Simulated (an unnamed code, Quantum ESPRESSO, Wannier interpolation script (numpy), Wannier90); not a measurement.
# FeNi: Hall conductivities by two programs, part 2 of 2

The same cell of FeNi goes through two programs. Which numbers are robust?

unnamed code, and Quantum ESPRESSO with Wannier90; PBE, plane waves, spinors with spin–orbit coupling; Wannier interpolation.

So far. Step 4 (Berry-phase sums): On the meshes from coarse to fine the spin Hall component x:yz at 300 K reads 63, 60 and 66 (hbar/e) S/cm. The last step changes it by about 9 %. Step 5 (The state with spin–orbit coupling, Quantum ESPRESSO): The run ends ferromagnetic, in the typed pattern.

## 8. Wannier90

Level of this step: PBE plane-wave DFT on spinors with spin-orbit coupling, PseudoDojo norm-conserving fully relativistic potentials; Wannier functions (Wannier90).

The subspace is chosen for smoothness across the zone with the frozen states kept; with no localisation steps the functions are the projections of the trial orbitals on that subspace.

w.win

```
num_wann = 36
num_bands = 74
exclude_bands = 1-16
dis_win_max = 69.92
dis_froz_max = 21.01
dis_num_iter = 100
dis_conv_tol = 1e-7
dis_mix_ratio = 0.8
num_iter = 0
conv_tol = 1e-6
conv_window = 4
num_print_cycles = 50
guiding_centres = true
spinors = true
spn_formatted = true
write_u_matrices = true
begin projections
f=0.000000,0.000000,0.000000:s;p;d
f=0.500000,0.500000,0.500000:s;p;d
end projections
begin unit_cell_cart
ang
 2.53300000 0.00000000 0.00000000
 0.00000000 2.53300000 0.00000000
 0.00000000 0.00000000 3.58200000
end unit_cell_cart
begin atoms_frac
Fe 0.00000000 0.00000000 0.00000000
Ni 0.50000000 0.50000000 0.50000000
end atoms_frac
mp_grid = 5 5 4
begin kpoints
 0.0000000000 0.0000000000 0.0000000000
 0.0000000000 0.0000000000 0.2500000000
 0.0000000000 0.0000000000 0.5000000000
 ... (the rest of the uniform mesh)
end kpoints
```

The run is started by

```bash
$ OMP_NUM_THREADS=1 mpirun -n 4 wannier90.x w > wannier90.out
```

Log:

```text
[excerpt: banners, tables of k-points and intermediate centres left out]
                                    SYSTEM
                                    ------
                              Lattice Vectors (Ang)
                    a_1     2.533000   0.000000   0.000000
                    a_2     0.000000   2.533000   0.000000
                    a_3     0.000000   0.000000   3.582000
                   Unit Cell Volume:      22.98243  (Ang^3)
                        Reciprocal-Space Vectors (Ang^-1)
                    b_1     2.480531   0.000000   0.000000
[...]
 All done: wannier90 exiting
```

Numbers from this step:

| Quantity | Value |
| --- | --- |
| gauge-invariant spread | 18.65 Å² |
| diagonal spread | 7.52e-6 Å² |
| off-diagonal spread | 15.68 Å² |
| total spread | 34.32 Å² |

Interpolated by postw90 (geninterp) along a path through the zone, the model misses the run's bands near the Fermi energy by 19 meV r.m.s. (247 meV at most).

## 9. Berry-phase sums

The same sums are made on Wannier90's model.

A script takes Wannier90's subspace and gauge as they are, with no iterations of its own, and reads the exact spin matrices. Pairs of states closer than 0.02 eV are damped in the spin and orbital sums (the key broadening serves the optics alone). Meshes are rounded to multiples of the Wannier mesh, and the results are averaged over the point group, which imposes its zeros and equalities. The key l_leaves_out drops the listed p shells from the orbital operator. Vectors are given as (σ_yz, σ_zx, σ_xy). The axis is that of the majority spin, which the programs print as a positive magnetization (up less down electrons); the magnetic moment of electrons points against their spin, so papers that count along it give the other sign.

berry.in

```
seed = w
model = wannier90
reduce_mesh = true
fermi_energy = 18.00553
temperature = 300
threads = 4
electrons = 18
moments = 2.784 0.000 0.000  0.711 -0.000 -0.000
meshes = 25 25 20  55 55 44  80 80 64
outer_window = 9.05 69.92
frozen_window = 9.05 21.01
l_leaves_out = 2 5  # p shells of the metals
broadening = 0.1
plane = -0.0 -0.5 -0.5  0 1 0  0 0 1
plane_points = 61
node_window = 0.2
node_mesh = 14
```

The run is started by

```bash
$ python berry.py berry.in
```

Log:

```text
Wannier interpolation of Berry-phase quantities

 bands 74, functions 36, k-points 100 (5 5 4), neighbours 6
 states in the outer window: 64 to 72; frozen: 20 to 24
 subspace: Omega_I = 18.6465 A^2 [...]; least singular value of the projections 2.65e-01; [...]; share on the trial orbitals 0.9796
 total spread 34.3238 A^2
   n      centre (A)                     spread (A^2)
   1    0.0000    0.0000    0.0000     1.6180
   2    0.0000    0.0000    0.0000     1.6180
   3    0.0000    0.0000    0.0000     1.5608
   4    0.0000    0.0000    0.0000     1.5608
   5    0.0000    0.0000    0.0000     1.5332
   6    0.0000    0.0000    0.0000     1.5332
[...]
sums are averaged over 8 operations of the point group (4 with time reversal)
 Fermi level of the model for 18 electrons at 300 K: 18.0695 eV (+64 meV from the typed one)
 model ready after 23 s

 anomalous Hall conductivity at the Fermi level (S/cm)
   mesh            T = 0: yz          zx          xy    |  T: yz          zx          xy       seconds   points summed
   25   25   20       -256.9         0.0         0.0  |      -236.9         0.0         0.0      19.7     12500
   55   55   44       -261.5         0.0         0.0  |      -292.7         0.0         0.0      33.0     21600
   80   80   64      -5689.7         0.0         0.0  |      -543.2         0.0         0.0     110.5     72900
 mesh 25 25 20: spin Hall z:xy x:yz y:zx     146.6      62.0     243.3; orbital    1584.8    1675.7    1474.7; Nernst   0.198   0.000   0.000
 mesh 55 55 44: spin Hall z:xy x:yz y:zx      43.1      63.6     148.5; orbital    1578.0    1692.6    1464.3; Nernst  -0.082   0.000   0.000
 mesh 80 80 64: spin Hall z:xy x:yz y:zx      33.5      65.6     155.0; orbital    1593.1    1690.6    1473.1; Nernst  -0.291   0.000   0.000
 largest part removed by the averaging on the shifted mesh 25 25 20 (noise of model and mesh): ahc 22, shc 21, ohc 2

 at the Fermi level, T = 300 K: states below 18.000, density of states 1.313 /eV a cell
 anomalous Nernst conductivity yz zx xy (A/(m K)):    -0.291     0.000     0.000
 plasma energies xx yy zz (eV):    6.637    6.656    6.174
 spin moment of the model (muB):    3.359    0.000    0.000
 orbital moment about the atoms (muB):   0.1052   0.0000   0.0000
 spin Hall conductivity ((hbar/e) S/cm); rows current, columns field
   x         0.0        0.0        0.0
             0.0        0.0       65.6
             0.0      -60.3        0.0
   y         0.0        0.0     -347.2
             0.0        0.0        0.0
           155.0        0.0        0.0
   z         0.0       33.5        0.0
           -65.7        0.0        0.0
             0.0        0.0        0.0
 orbital (atom-centred) Hall conductivity ((hbar/e) S/cm); rows current, columns field
   x         0.0        0.0        0.0
             0.0        0.0     1690.6
             0.0    -1465.6        0.0
   y         0.0        0.0    -1621.7
             0.0        0.0        0.0
          1473.1        0.0        0.0
   z         0.0     1593.1        0.0
         -1603.4        0.0        0.0
             0.0        0.0        0.0
[...]
curvature map on 61 x 61 points: largest |Omega| x y z (A^2)      461.3        0.0        0.0

 touching points of neighbouring bands within 0.2 eV: 7 found (13 s; the search isn't exhaustive)
    k (fractional)              lower band  E-EF (eV)  Chern number
  -0.5000  -0.1349   0.0218       17      -0.037 line or unresolved
   0.4388   0.1576   0.0000       17       0.071       +1
   0.3801  -0.2980   0.1965       17       0.111 line or unresolved
  -0.3801   0.2980   0.1965       17       0.111 line or unresolved
  -0.3801  -0.2980   0.1965       17       0.111 line or unresolved
   0.3801   0.2980  -0.1965       17       0.111 line or unresolved
   0.3801   0.2980   0.1965       17       0.111 line or unresolved

 done after 211 s
```

Wall time 3.5 min (4 threads); peak memory 0.45 GiB; 13 min of CPU time.

Counting electrons on the dense mesh moves the Fermi energy by +64 meV from the typed one; the mesh and smearing of the self-consistent run and the miss of the model all enter. All sums of the script use the moved value.

The model follows the run's bands within 1.5 eV of the Fermi energy to 19 meV r.m.s. and 247 meV at worst, inside the 50 and 400 meV that were set as limits.

On the meshes from coarse to fine the Hall conductivity along the spin axis at 300 K reads -237, -293 and -543 S/cm. The last step changes it by about 46 %, so the sum is not converged.

On the meshes from coarse to fine the spin Hall component x:yz at 300 K reads 62, 64 and 66 (hbar/e) S/cm. The last step changes it by about 3 %, in the same direction as the step before and not much less, so it is still drifting.

## 10. The two chains compared

Potentials: norm-conserving in the unnamed code, norm-conserving in Quantum ESPRESSO (the same PseudoDojo files). Cutoffs 1070 and 1129.3 eV, self-consistent meshes 8×8×6 and 8×8×6, smearing 0.05 and 0.05 eV.

```tsv
quantity	unnamed code	Quantum ESPRESSO
Hall conductivity along the spin axis (S/cm)	-302	-543
spin Hall conductivity ((hbar/e) S/cm)	66	66
miss along the path near the Fermi energy, r.m.s. (eV)	0.01439	0.0187
```

The runs together. Table of anomalous Hall conductivity by shift of the Fermi energy, zero at the neutral filling:

```tsv
shift of the Fermi energy (eV)	unnamed code (S/cm)	Quantum ESPRESSO (S/cm)
-1.50	806	798
-1.40	346	308
-1.35	-16.5	-44.4
-1.25	-716	-784
-1.20	-747	-831
-1.10	-846	-773
-1.00	-1254	-1063
-0.95	-1200	-1022
-0.85	-419	-450
-0.75	-218	-148
-0.70	-230	-211
-0.60	-472	-249
-0.55	-1152	-146
-0.45	-554	-137
-0.35	-406	-378
-0.30	-364	-354
-0.20	-350	-325
-0.10	-332	-325
-0.05	-323	-413
0.00	-302	-543
0.05	-255	-375
0.10	-111	-276
0.20	-161	-202
0.30	-256	-262
0.35	-269	-298
0.45	-462	-503
0.55	-319	-384
0.60	-11.3	-256
0.70	-369	-361
0.75	-431	-401
0.85	-492	-498
0.95	-306	-445
1.00	-192	-298
1.10	187	210
1.20	434	391
1.25	471	403
1.35	192	139
1.40	6	-9.3
1.50	444	559
```

## 11. Results

| Property | Result |
| --- | --- |
| Hall conductivity along the spin axis, the unnamed code | -302 S/cm |
| Hall conductivity along the spin axis, Quantum ESPRESSO | -543 S/cm |
| spin Hall conductivity, the unnamed code | 66 (hbar/e) S/cm |
| spin Hall conductivity, Quantum ESPRESSO | 66 (hbar/e) S/cm |

The Hall conductivities, -302 and -543, differ by 44 % of the larger, which lies inside the last mesh step of the sums (250), so no difference between the programs is shown. The spin Hall conductivities, 66 and 66, differ by 0 % of the larger, which lies inside the last mesh step of the sums (6), so no difference between the programs is shown. In doubt for the unnamed code: the Hall value (not converged in the mesh). A shift of the Fermi energy by ±0.1 eV moves the largest component of the unnamed-code model between -332 and -111 S/cm, so doping, disorder or another functional can change it much. In doubt for Quantum ESPRESSO: the Hall value (not converged in the mesh). Over the scan the two curves (yz) lie furthest apart at a shift of -0.50 eV (-1357 against -81.8), which is 94 % of the larger curve's peak. Both models are summed by one script on like meshes, so this tests the states and the Wannier functions, not the sum. The spin operators differ too: projected for the unnamed code, exact for Quantum ESPRESSO. postw90, at 0 K, on coarse meshes and at the typed Fermi energy (-64 meV from the one used above), gives a Hall vector of (-191, 0, 0) S/cm on 25×25×20; sums at 0 K on such meshes scatter widely, and this one lies far from the dense value. The self-consistent runs give net moments of 3.40 and 3.40 μB a cell. In the results only the spin Hall component with the spin along the moments is given; where spin–orbit splittings are small, it also hangs on the damping of close pairs (0.02 eV here). Only the intrinsic part is computed; wherever there are carriers, scattering adds side-jump and skew parts of either sign. The typed magnetic state was kept; it was not shown to be the lowest, and a real sample may order otherwise.

[Logs and program files are shortened in this print: banners, set-up blocks, solver, clock and traceback lines can be left out without a mark of their own.]

[Logs are printed without paths, hosts, clocks, repeated set-up lines and the standing remarks that a program may print on its own settings, such as how far it seeks lower states.]

[Hosts, paths, dates, database ids (printed as entryN), source tags and the programs' standing remarks are cut or masked in the printed files.]

[Where a cell is said to come from a database of computed structures, the database is the Materials Project.]

[Lattice constants of own cells that a recipe calls measured were typed without a cited source.]

[This study's Quantum ESPRESSO runs used version 7.5.]
